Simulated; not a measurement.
# CeS (Fm-3m): heat capacity C_V against temperature, fitted and tested on a withheld row

System: CeS (Fm-3m), 1 Ce and 1 S in the cell. Cell as run: a = 3.915, b = 3.915, c = 3.915 Å, angles 60.0, 60.0, 60.0°, 2 atoms. From the study “CeS (Fm-3m): phonons and vibrational spectra”.

Method: DFT LDA+U, scalar-relativistic, plane waves, PAW. Settings shared by all rows: cutoff 420 eV, 16×16×16 k-mesh, 4×4×4 q-mesh, Methfessel-Paxton occupations, smearing width 0.2 eV, U eff Ce: 5.0 eV, Hubbard terms Ce f U_eff 5 eV. This run has no spin polarisation, although Ce can carry a moment. The program's warnings: eigensolver not converged, filled band counts differ across k points and unstable at wavevector. The phonon runs are without spin polarisation, although Ce often carries a moment. Spin-orbit coupling is left out, which can matter for the heavy elements here. A phonon run warned that its eigensolver left some bands unconverged in a pass. These are harmonic frequencies at zero temperature: anharmonic shifts, linewidths and thermal expansion are left out.

Harmonic thermodynamic functions per atom, from the density of states. Interpolated from a 4×4×4 q mesh.

The table, with one value held back:

```csv
temperature (K),heat capacity C_V (J/mol-atom/K)
0,0.00
50,6.29
100,13.16
200,20.17
300,22.56
400,23.55
500,24.03
600,?
700,24.47
800,24.58
900,24.65
1000,24.71
```

What heat capacity C_V should the row at temperature = 600 K hold? Fit a suitable law to the other rows.

**Law.** At high temperature the harmonic heat capacity approaches 3R as C_V = 3R (1 − Θ²/20T² + b/T⁴), a parabola in 1/T², with Θ the second-moment Debye temperature. Only rows above 0.85 × 3R are used. In symbols, C_V = c0 + c1 w + c2 w², w = 10⁴/T², with heat capacity C_V in J/mol-atom/K.

**Fit.** Least squares on 7 rows gives c0 = 24.9392, c1 = -23.3627 and c2 = 17.5766.

```csv
temperature (K),w,computed,fit,computed − fit
300,0.11111,22.56,22.560,0.000
400,0.0625,23.55,23.548,0.002
500,0.04,24.03,24.033,-0.003
700,0.020408,24.47,24.470,0.000
800,0.015625,24.58,24.578,0.002
900,0.012346,24.65,24.653,-0.003
1000,0.01,24.71,24.707,0.003
```

The intercept, 24.94, stands against 3R = 24.94 J/(mol K). From the linear term, Θ = √(−20 × 10⁴ c1 / c0) = 433 K.

**Prediction.** At temperature = 600 K, w = 0.027778, so the law predicts 24.304 J/mol-atom/K. The computed value is 24.30 J/mol-atom/K, within one unit of its last digit of the prediction. The row lies between fitted rows, so this is an interpolation. The miss is of the size of the rounding of the printed values.

Run time: 21 min on 4 threads of Arm Neoverse V2, shared host (DFPT phonons, LDA+U, CeS, 2 atoms, k-mesh 16×16×16, cutoff 420 eV, q-mesh 4×4×4).

[Logs are printed without paths, hosts, clocks, repeated set-up lines and the standing remarks that a program may print on its own settings, such as how far it seeks lower states.]

[Hosts, paths, dates, database ids (printed as entryN), source tags and the programs' standing remarks are cut or masked in the printed files.]
